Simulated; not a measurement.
# V_Cd (0) in a 54-atom cell of CdS (F-43m), part 2 of 2

One charge state (0) of a vacancy in CdS (F-43m), run in a cell of 54 host atoms with 1 Cd taken out.

Plane-wave PAW DFT, r2SCAN; relaxation and single points of a defect supercell.

So far: The structure; Relaxation, r2SCAN.

## 3. Single point on the relaxed structure

Level of this step: plane-wave PAW DFT, r2SCAN; single point of a neutral defect supercell on the structure relaxed with r2SCAN; PAW set soft_1.

Defect states can disperse in a cell of this size, so the energy is taken again at a 2×2×2 shifted mesh, on the relaxed structure. This run also reports how far each state near the gap is spread, and the spin density at the nuclei.

The sampling is now a 2×2×2 shifted mesh.

File q0_M2.point/input.yaml:

```yaml
crystal:
  checkpoint: "../q0_M2.relax.run"
  host: checkpoint
basis:
  ecutwfc: 500
  xc_grid: 2
hamiltonian:
  xc: r2scan
  pseudopotentials: { kind: paw, paw: { folder: soft_1 } }
kpoints:
  mp_grid: { grid: [2, 2, 2], shift: [0.5, 0.5, 0.5] }
magnetization:
  spin_polarized: true
  initial_magnetization: 2
  spin_locking: { lock_magnetization: hard }
scf:
  occupations: { method: fermi_dirac, width: 0.01 }
  max_iter: 100
output:
  forces: true
  eigenvalues: true
  charged_corrections:
    epsilon: 6.49
    static_epsilon: 10.34
    defect_position: [0.666667, 0.333333, 0.666667]
  eigenstates: { localisation: true }
  populations: true
  efg: {}
  band_densities: [{ bands: [v1, v1] }, { bands: [c1, c1] }]
  write_density: true
  write_potential: true
  volumetric_format: npy
checkpoint:
  read: "../q0_M2.relax.run"
  write: "../q0_M2.point.run"
  compress: false
  write_wavefunctions: false
  write_every: 100000
```

Started as:

```bash
$ dft run input.yaml --threads 6 --pin off --max-ram 37683MiB --backend cuda --events-out ev --progress --plain --runs-dir out
```

Numbers of over 12 decimals in the logs are rounded to 6 here.

What it wrote:

```text
[...]
crystal.checkpoint: the structure is that of <dir>, a `relax` run, at its step 6: its result, under r2scan at a charge of 0 e; 53 atoms read, 0 with a starting moment; crystal.structure_sha256 for this input is
Cd: output.efg is read without spin–orbit coupling, which moves field gradients at and beside such atoms by some per cent and up to a factor of two; PAW files take it under magnetization.noncollinear and magnetization.spin_orbit
[...]
concurrent solve slots: 4 of 6 are kept, ahead of what memory takes: no pass of the eigensolver takes more rounds on 4
[...]
GPU FFT provider: cuFFT
GPU libraries: cuBLAS 13.8.2, cuFFT 12.4.0, cuSOLVER 12.3.4
Crystal: 53 atoms, lattice volume = 1371.338 Å³
Basis set: ecut = 500 eV, 34717 PW (Γ), exchange–correlation on 192×192×192 points (8 copies of the dense FFT grid, shifted against one another)
Bands: 411, of which v1, the nominal top of the filled ones, is band 341 counted from 1 (340 counted from 0)
Symmetry: 1 space group operations
[...]
k-points: 4 of 8 (time reversal used)
[...]
Stability of the state it starts from, as read at its close in the collinear treatment: not read, because the mixer in use, unlike msr1, does not test its closes by its own steps (another_mixer); its run was given moments
Starting moments: Σ|m| = 2 μB on 53 of 53 sites; this step starts from the density that it was given
[...]
GPU buffer pool allocated for 884736 grid points (all kernels)
[...]
SCF iter  18: F=-239470.203476 eV  HF=-239470.203476 eV  |F-HF|=2.47e-9  |Δ(HF+E_count)|=   1.54e-8  Δρ=3.24e-7 (↑2.40e-7 ↓3.24e-7)  dr2=5.60e-9  dr2_τ=4.69e-11  dr2_m=2.17e-10  M=2.000 μB ∫|m|=2.262 μB  ethr=4.08e-12  ⟨swp⟩=8.0  Hψ=18121  notcnv=0
SCF 1 converged in 18 iterations: F = -239470.203476 eV  dr2 = 5.60e-9
[...]
this state was not tested for a lower state beside it, because the mixer in use, unlike msr1, does not test its closes by its own steps (another_mixer; see scf.mixing.algorithm and scf.lower_state_search)
SCF converged after 18 iterations
Magnetization: 2.0000 μB (342.0000 up, 340.0000 down)
Absolute magnetization: 2.2648 μB (∫|ρ↑−ρ↓|, with the PAW one-centre terms)
[...]
Per-site moments (μB) at R_I (Å): [(0.000848799, 1.048714), (0.072206, 1.052064), (0.00092302, 1.050462), [... 50 left out ...]
Free energy (F): -239470.203476 eV
[...]
Internal energy: -239470.203209 eV  (E = F + TS)
E sigma→0 (E₀):  -239470.203343 eV
Entropy (-TS):   -0.000268 eV (-0.005 meV/atom)
Fermi energy:    5.913756 (↑ 6.979332, ↓ 5.864717) eV
[...]
--- Forces (eV/Å), atoms counted from 1 ---
  atom   1  Cd     0.01009093     0.01100370     0.00067617
  atom   2  S     -0.00417458     0.01144003     0.00172086
  [... 2 atoms left out ...]
  atom   5  Cd     0.02779819     0.03318258    -0.00624515
  [... 16 atoms left out ...]
  atom  22  S     -0.05766810    -0.05210275    -0.05220137
  [... 1 atom left out ...]
  atom  24  S     -0.02685502    -0.02200221    -0.01144948
  atom  25  Cd     0.03743918    -0.00128734     0.01910268
  [... 2 atoms left out ...]
  atom  28  S     -0.02887212    -0.01390941    -0.02354017
  atom  29  Cd     0.20342045    -0.04705442    -0.04976948
  [... 7 atoms left out ...]
  atom  37  Cd     0.00517768     0.03394385     0.01950911
  [... 2 atoms left out ...]
  atom  40  S     -0.01738886    -0.02631943    -0.02497209
  atom  41  Cd    -0.04380439     0.19750096    -0.04841309
  [... 3 atoms left out ...]
  atom  45  Cd    -0.04513227    -0.04805343     0.19718465
  [... 8 atoms left out ...]
  max |Σ_I F_I| component: 1.61e-3 eV/Å
--- PAW observables at the nuclei: V_zz in 10²¹ V/m², potentials from the cell's mean, atoms counted from 1 ---
  [... 8 lines on atoms farther from the defect left out ...]
  atom   5  Cd V_zz =    -2.720418   η = 0.9686   by run symmetry: allowed
            electrostatic potential = -7703.746695 V   contact ρ = 1092709.232645 e/Å³   contact ρ_s (e/Å³): all electrons -0.840090, valence -0.793574
  [... 32 lines on atoms farther from the defect left out ...]
  atom  22  S  V_zz =    +1.209187   η = 0.0028   by run symmetry: allowed
[...]
atom  24  S  V_zz =    +2.593843   η = 0.1039   by run symmetry: allowed
[...]
atom  25  Cd V_zz =    +2.764074   η = 0.9952   by run symmetry: allowed
[...]
atom  28  S  V_zz =    +2.602101   η = 0.1116   by run symmetry: allowed
[...]
atom  29  Cd V_zz =    -4.862741   η = 0.0914   by run symmetry: allowed
[...]
atom  37  Cd V_zz =    +2.769570   η = 0.9541   by run symmetry: allowed
[...]
atom  40  S  V_zz =    +2.581724   η = 0.1126   by run symmetry: allowed
[...]
atom  41  Cd V_zz =    -4.802219   η = 0.1055   by run symmetry: allowed
[...]
atom  45  Cd V_zz =    -4.804798   η = 0.1006   by run symmetry: allowed
[...]
--- Band table (eV; the first three rows and the last of 8) ---
[...]
[... further k-points left out ...]
--- Löwdin populations: 53 sites ---
  site symbol       q [e]    m [muB]
     0     Cd     18.7053     0.0002
     1      S      7.0671     0.0975
  [... 2 atoms left out ...]
     4     Cd     18.7009    -0.0005
  [... 16 atoms left out ...]
    21      S      6.9238     0.2353
  [... 1 atom left out ...]
    23      S      6.9092     0.3536
    24     Cd     18.7008    -0.0005
  [... 2 atoms left out ...]
    27      S      6.9091     0.3541
    28     Cd     18.7097    -0.0002
  [... 7 atoms left out ...]
    36     Cd     18.7008    -0.0005
  [... 2 atoms left out ...]
    39      S      6.9094     0.3528
    40     Cd     18.7097    -0.0002
  [... 3 atoms left out ...]
    44     Cd     18.7097    -0.0002
  [... 8 atoms left out ...]
  spilling = 0.007092 (of n_electrons = 682.000000)
--- Band densities, each state counted as filled ---
  window                                       electrons  max residual (eV)  cut levels
  bands: [v1, v1]                    1.000000 + 1.000000             1.5e-4           2
  bands: [c1, c1]                    1.000000 + 1.000000             1.6e-4           2
```

Elapsed: 30 s, on 1 × NVIDIA H100 80GB HBM3 with 6 threads of AMD EPYC 7R13 (Zen 3), shared host; peak memory 3.8 GiB; 2.1 min of CPU time.

The column dr2 measures how far the density is from self-consistency, as an energy; F and HF (Harris–Foulkes) agree once it is small.

Under r2SCAN at a 2×2×2 shifted mesh the largest force component on this structure is 0.20 eV/Å, so it isn't at rest in these settings.

States next to the filling edge at the first k-point, on the run's own zero (eigenstates.tsv). The participation number counts the atoms that a state is spread over, of 53; bands count from 0.

```csv
spin,band,energy (eV),occupation,participation,largest share on,share
down,334,5.479,1.00,33.0,S47,0.07
down,335,5.586,1.00,29.3,S12,0.07
down,336,5.587,1.00,29.3,S44,0.07
down,337,5.742,1.00,6.9,S22,0.34
down,338,5.809,1.00,23.2,S40,0.13
down,339,5.809,1.00,23.1,S24,0.12
down,340,6.105,0.00,9.5,S40,0.26
down,341,6.106,0.00,9.5,S24,0.25
down,342,8.075,0.00,51.8,Cd1,0.02
down,343,9.242,0.00,50.4,Cd23,0.03
down,344,9.520,0.00,46.3,Cd21,0.05
up,336,5.443,1.00,25.4,S40,0.11
up,337,5.488,1.00,38.5,S22,0.07
up,338,5.592,1.00,37.4,S40,0.05
up,339,5.593,1.00,37.4,S24,0.05
up,340,5.909,1.00,36.8,S47,0.04
up,341,5.910,1.00,36.7,S47,0.04
up,342,8.042,0.00,51.8,Cd23,0.02
up,343,9.217,0.00,50.7,Cd23,0.03
up,344,9.502,0.00,47.0,Cd21,0.05
up,345,9.617,0.00,45.4,Cd15,0.04
up,346,9.618,0.00,45.1,Cd31,0.04
```

Under r2SCAN at the first k-point of a 2×2×2 shifted mesh, the highest filled state is spin up, spread over 37 of 53 atoms, and the lowest empty one, 0.20 eV above it, is spin down, spread over 10 of 53 atoms.

Valence electrons by atom (Löwdin), nearest atoms first, with the excess over far atoms of the same element, which can also hold differences between inequivalent host sites (the log counts sites from 0):

```csv
atom,distance from the centre (Å),electrons,excess
S22,2.29,6.924,-0.164
S24,2.56,6.909,-0.179
S40,2.56,6.909,-0.179
S28,2.56,6.909,-0.179
Cd41,4.03,18.710,0.005
Cd29,4.04,18.710,0.005
Cd45,4.04,18.710,0.005
Cd37,4.11,18.701,-0.004
```

The largest moments in the atoms' spheres: S28 0.24, S24 0.24, S40 0.24, S22 0.16, S32 0.07, S2 0.07 μB.

Isotropic hyperfine couplings from the contact spin densities (Fermi contact term with core polarisation, no dipolar part), the largest:

```csv
atom,isotope,distance from the centre (Å),contact spin density (e/Å³),A (MHz)
Cd35,111Cd,4.12,-0.841,59.3
Cd50,111Cd,4.12,-0.841,59.3
Cd25,111Cd,4.11,-0.841,59.3
Cd37,111Cd,4.11,-0.840,59.3
Cd5,111Cd,4.11,-0.840,59.3
Cd9,111Cd,4.12,-0.840,59.2
Cd52,111Cd,4.14,-0.760,53.6
Cd11,111Cd,4.14,-0.759,53.5
Cd43,111Cd,4.14,-0.758,53.5
Cd45,111Cd,4.04,-0.677,47.8
```

Spin density in the ac plane at fractional y = 0.333, through the centre, with atoms of Cd within 0.45 Å of it.

Ten even steps from '0' (-0.002 e/Å³) to '9' (0.051 e/Å³), each cell a mean:
```
00000000000121000111000110000000000
00000000000011000000000010000000000
00000000000000000124420000000000000
00000000000000000137973100000000000
00000000000000000013554100000000000
00000000000000000000111100000000000
00000000000000000000000000000000000
21000000001111000011000000011000012
21100000000111000024420000123420001
00000111100000000015863100026962000
00000011111000000111464200013783010
10000001000000000011112100001232011
00000000000000000000000000000000000
00000000000000000000000000000000000
00000000000000000000001110000000011
21000000001110000000001210000000012
22000110000010000000000110000000001
00000111000000000001100000000000000
00000011100000000011110000000000000
00000001111000000001110000000000000
00000000000000000000000000000000000
00000000000000000000000000000000000
00000000001100000000001100000000000
00000000001210000100001210000000000
```
Columns run along a (12.5 Å), rows up along c (12.5 Å). Atoms in or near the plane, at fractional coordinates: Cd at (0.00, 0.00), Cd at (0.00, 0.34), Cd at (0.00, 0.66), Cd at (0.34, 0.00), Cd at (0.33, 0.33), Cd at (0.35, 0.66), Cd at (0.67, 0.00), Cd at (0.66, 0.35).

Valence density in the ac plane at fractional y = 0.333, through the centre, with atoms of Cd within 0.45 Å of it. It is the smooth field of the valence electrons, not physical close to the nuclei.

Ten steps, logarithmic in the rise over the least value, from '0' (0 e/Å³) to '9' (22 e/Å³), each cell a mean:
```
98621111125898521111137997311111247
55421222222455421222222455311222223
11111122321111111123221111111223221
00000012221100000012221000000122221
00000001111100000000111000000011111
10000000112210000000000000000001222
63100000135653100000000000000001467
97410000137997410000000000000001479
98621111114898621122100000001111247
55421222221356521223221000001222223
11111122321111111123321000001123221
00000012221100000012222100000112221
00000001111100000001121100000011111
10000000122210000001234210000001232
63100000247752000001368752000001467
97410000148997310001269985200001479
98521111125898521111136886311111247
55421222222355321222212343211222213
11111122321111111123221100001223221
00000012221100000112221000000122221
00000001111100000001111100000011111
10000000122210000001122100000001222
63100000146652000001357641000001467
97410000148997310001269985200001379
```
Columns run along a (12.5 Å), rows up along c (12.5 Å). Atoms in or near the plane, at fractional coordinates: Cd at (0.00, 0.00), Cd at (0.00, 0.34), Cd at (0.00, 0.66), Cd at (0.34, 0.00), Cd at (0.33, 0.33), Cd at (0.35, 0.66), Cd at (0.67, 0.00), Cd at (0.66, 0.35).

Electrostatic potential energy in the ac plane at fractional y = 0.333, through the centre, with atoms of Cd within 0.45 Å of it. With pseudopotentials it is smooth inside the atoms' cores, unlike the true potential.

Values in eV, 13 rows by 16 columns, each cell a mean:
```
-19  -6   7   6  -1 -18 -14   6   6   3 -14 -18   2   7   5  -7
  6   7   8  -1   4   7   5   8   3   1   8   5   8   6  -2   7
 10  11  11   9   6   9  11  11  11  10  11  12  11  10   7   6
 -7   8  11   8  -8 -13   2  11  12  12  12  12  12  10   1 -16
-22  -4   9   8  -4 -22 -17   5   7  10  12  12  12   9   5 -16
 -2   2   7  -1   4   1  -4   6   0  -5   9  12  12   6  -1   5
 10  10  10   7   6  10  10  10   9   4   8  11  12  10   5   7
  1  10  11   7  -6  -4   8  10   8  -6 -11   3  11  10   2  -9
-21   0  10   7 -13 -23 -10   8   9  -5 -22 -17   6  10   2 -20
-10  -1   6   2   3  -8  -8   6   2   4  -1  -6   5   5   2   1
  9   9   9   3   4   9   9  10   6   2   9  10  10   8   1   7
  7  11  11   8   2   5  10  11   9   3   3   9  11  10   6   1
-17   4  10   7 -15 -20  -3  10   9  -8 -22 -10   8  10   1 -20
```
Columns run along a (12.5 Å; values clipped at the 3rd and 97th percentile), rows up along c (12.5 Å). Atoms in or near the plane, at fractional coordinates: Cd at (0.00, 0.00), Cd at (0.00, 0.34), Cd at (0.00, 0.66), Cd at (0.34, 0.00), Cd at (0.33, 0.33), Cd at (0.35, 0.66), Cd at (0.67, 0.00), Cd at (0.66, 0.35).

From the caveats of place-levels on the r2SCAN run of this state at a 2×2×2 shifted mesh, each cut to its opening words:

- charge 0 (2 μB): its alignment with the host at atomic sites is doubtful: the mean over the far sites moves by -0.1624 eV from their farther parts to their nearer, more than [...]
- charge 0 (2 μB): flagged: stability check not made

## 4. What came out

```json
{
 "charge": "0",
 "total moment": "2.00 μB, locked in the input",
 "energy gained in the first finished relaxation of this state as set up": "0.51 eV, from the randomly displaced start",
 "largest displacement from the ideal sites": "0.25 Å",
 "atoms nearest to the centre": "S 2.29, S 2.56, S 2.56, S 2.56, Cd 4.03, Cd 4.04, Cd 4.04 Å",
 "highest filled state at the first k-point": "spin up, spread over 37 of 53 atoms",
 "lowest empty state at the first k-point": "0.20 eV above it, spin down, spread over 10 of 53 atoms",
 "largest moment in an atom's sphere": "0.24 μB on S28; 2 others come within a tenth of that"
}
```

**Reading.** At charge 0 the cell relaxes by 0.51 eV from its start (a figure that depends in part on that start) in its first finished relaxation; after the last one (r2SCAN) atoms stand up to 0.25 Å from the ideal sites; at the first k-point the highest filled state is spread over 37 of 53 atoms and the lowest empty one lies 0.20 eV above it. place-levels (r2SCAN) holds charge 0 at 2 μB (lowest) and 0 μB (0.06 eV over the lowest), and puts (+1/0) at 0.00 eV (with band filling) and (0/−1) at 0.19 eV above the valence top, with a gap of 1.54 eV. The energy fell by 0.512 eV from the randomly displaced start; against the sites as typed, S22 ends farthest off, by 0.25 Å, once the mean shift is taken out. Under r2SCAN the spin or a carrier reads as spread out; as far as it is, those hyperfine couplings shrink as the cell grows and aren't those of a centre alone. Limits: r2SCAN makes the gap too small and tends to spread out bound carriers; spin–orbit coupling, which can matter with heavy atoms, is left out; force components of up to 0.20 eV/Å remain in a run at the final settings.

[Logs are printed without paths, hosts, clocks, repeated set-up lines and the standing remarks that a program may print on its own settings, such as how far it seeks lower states.]

[Hosts, paths, dates, database ids (printed as entryN), source tags and the programs' standing remarks are cut or masked in the printed files.]

[A defect's name tells the site on which it was built; relaxed atoms can leave that site.]

[For some hosts the program warned that the k-mesh of the response run may be too coarse for force constants and the static dielectric constant; such warnings are not shown here.]
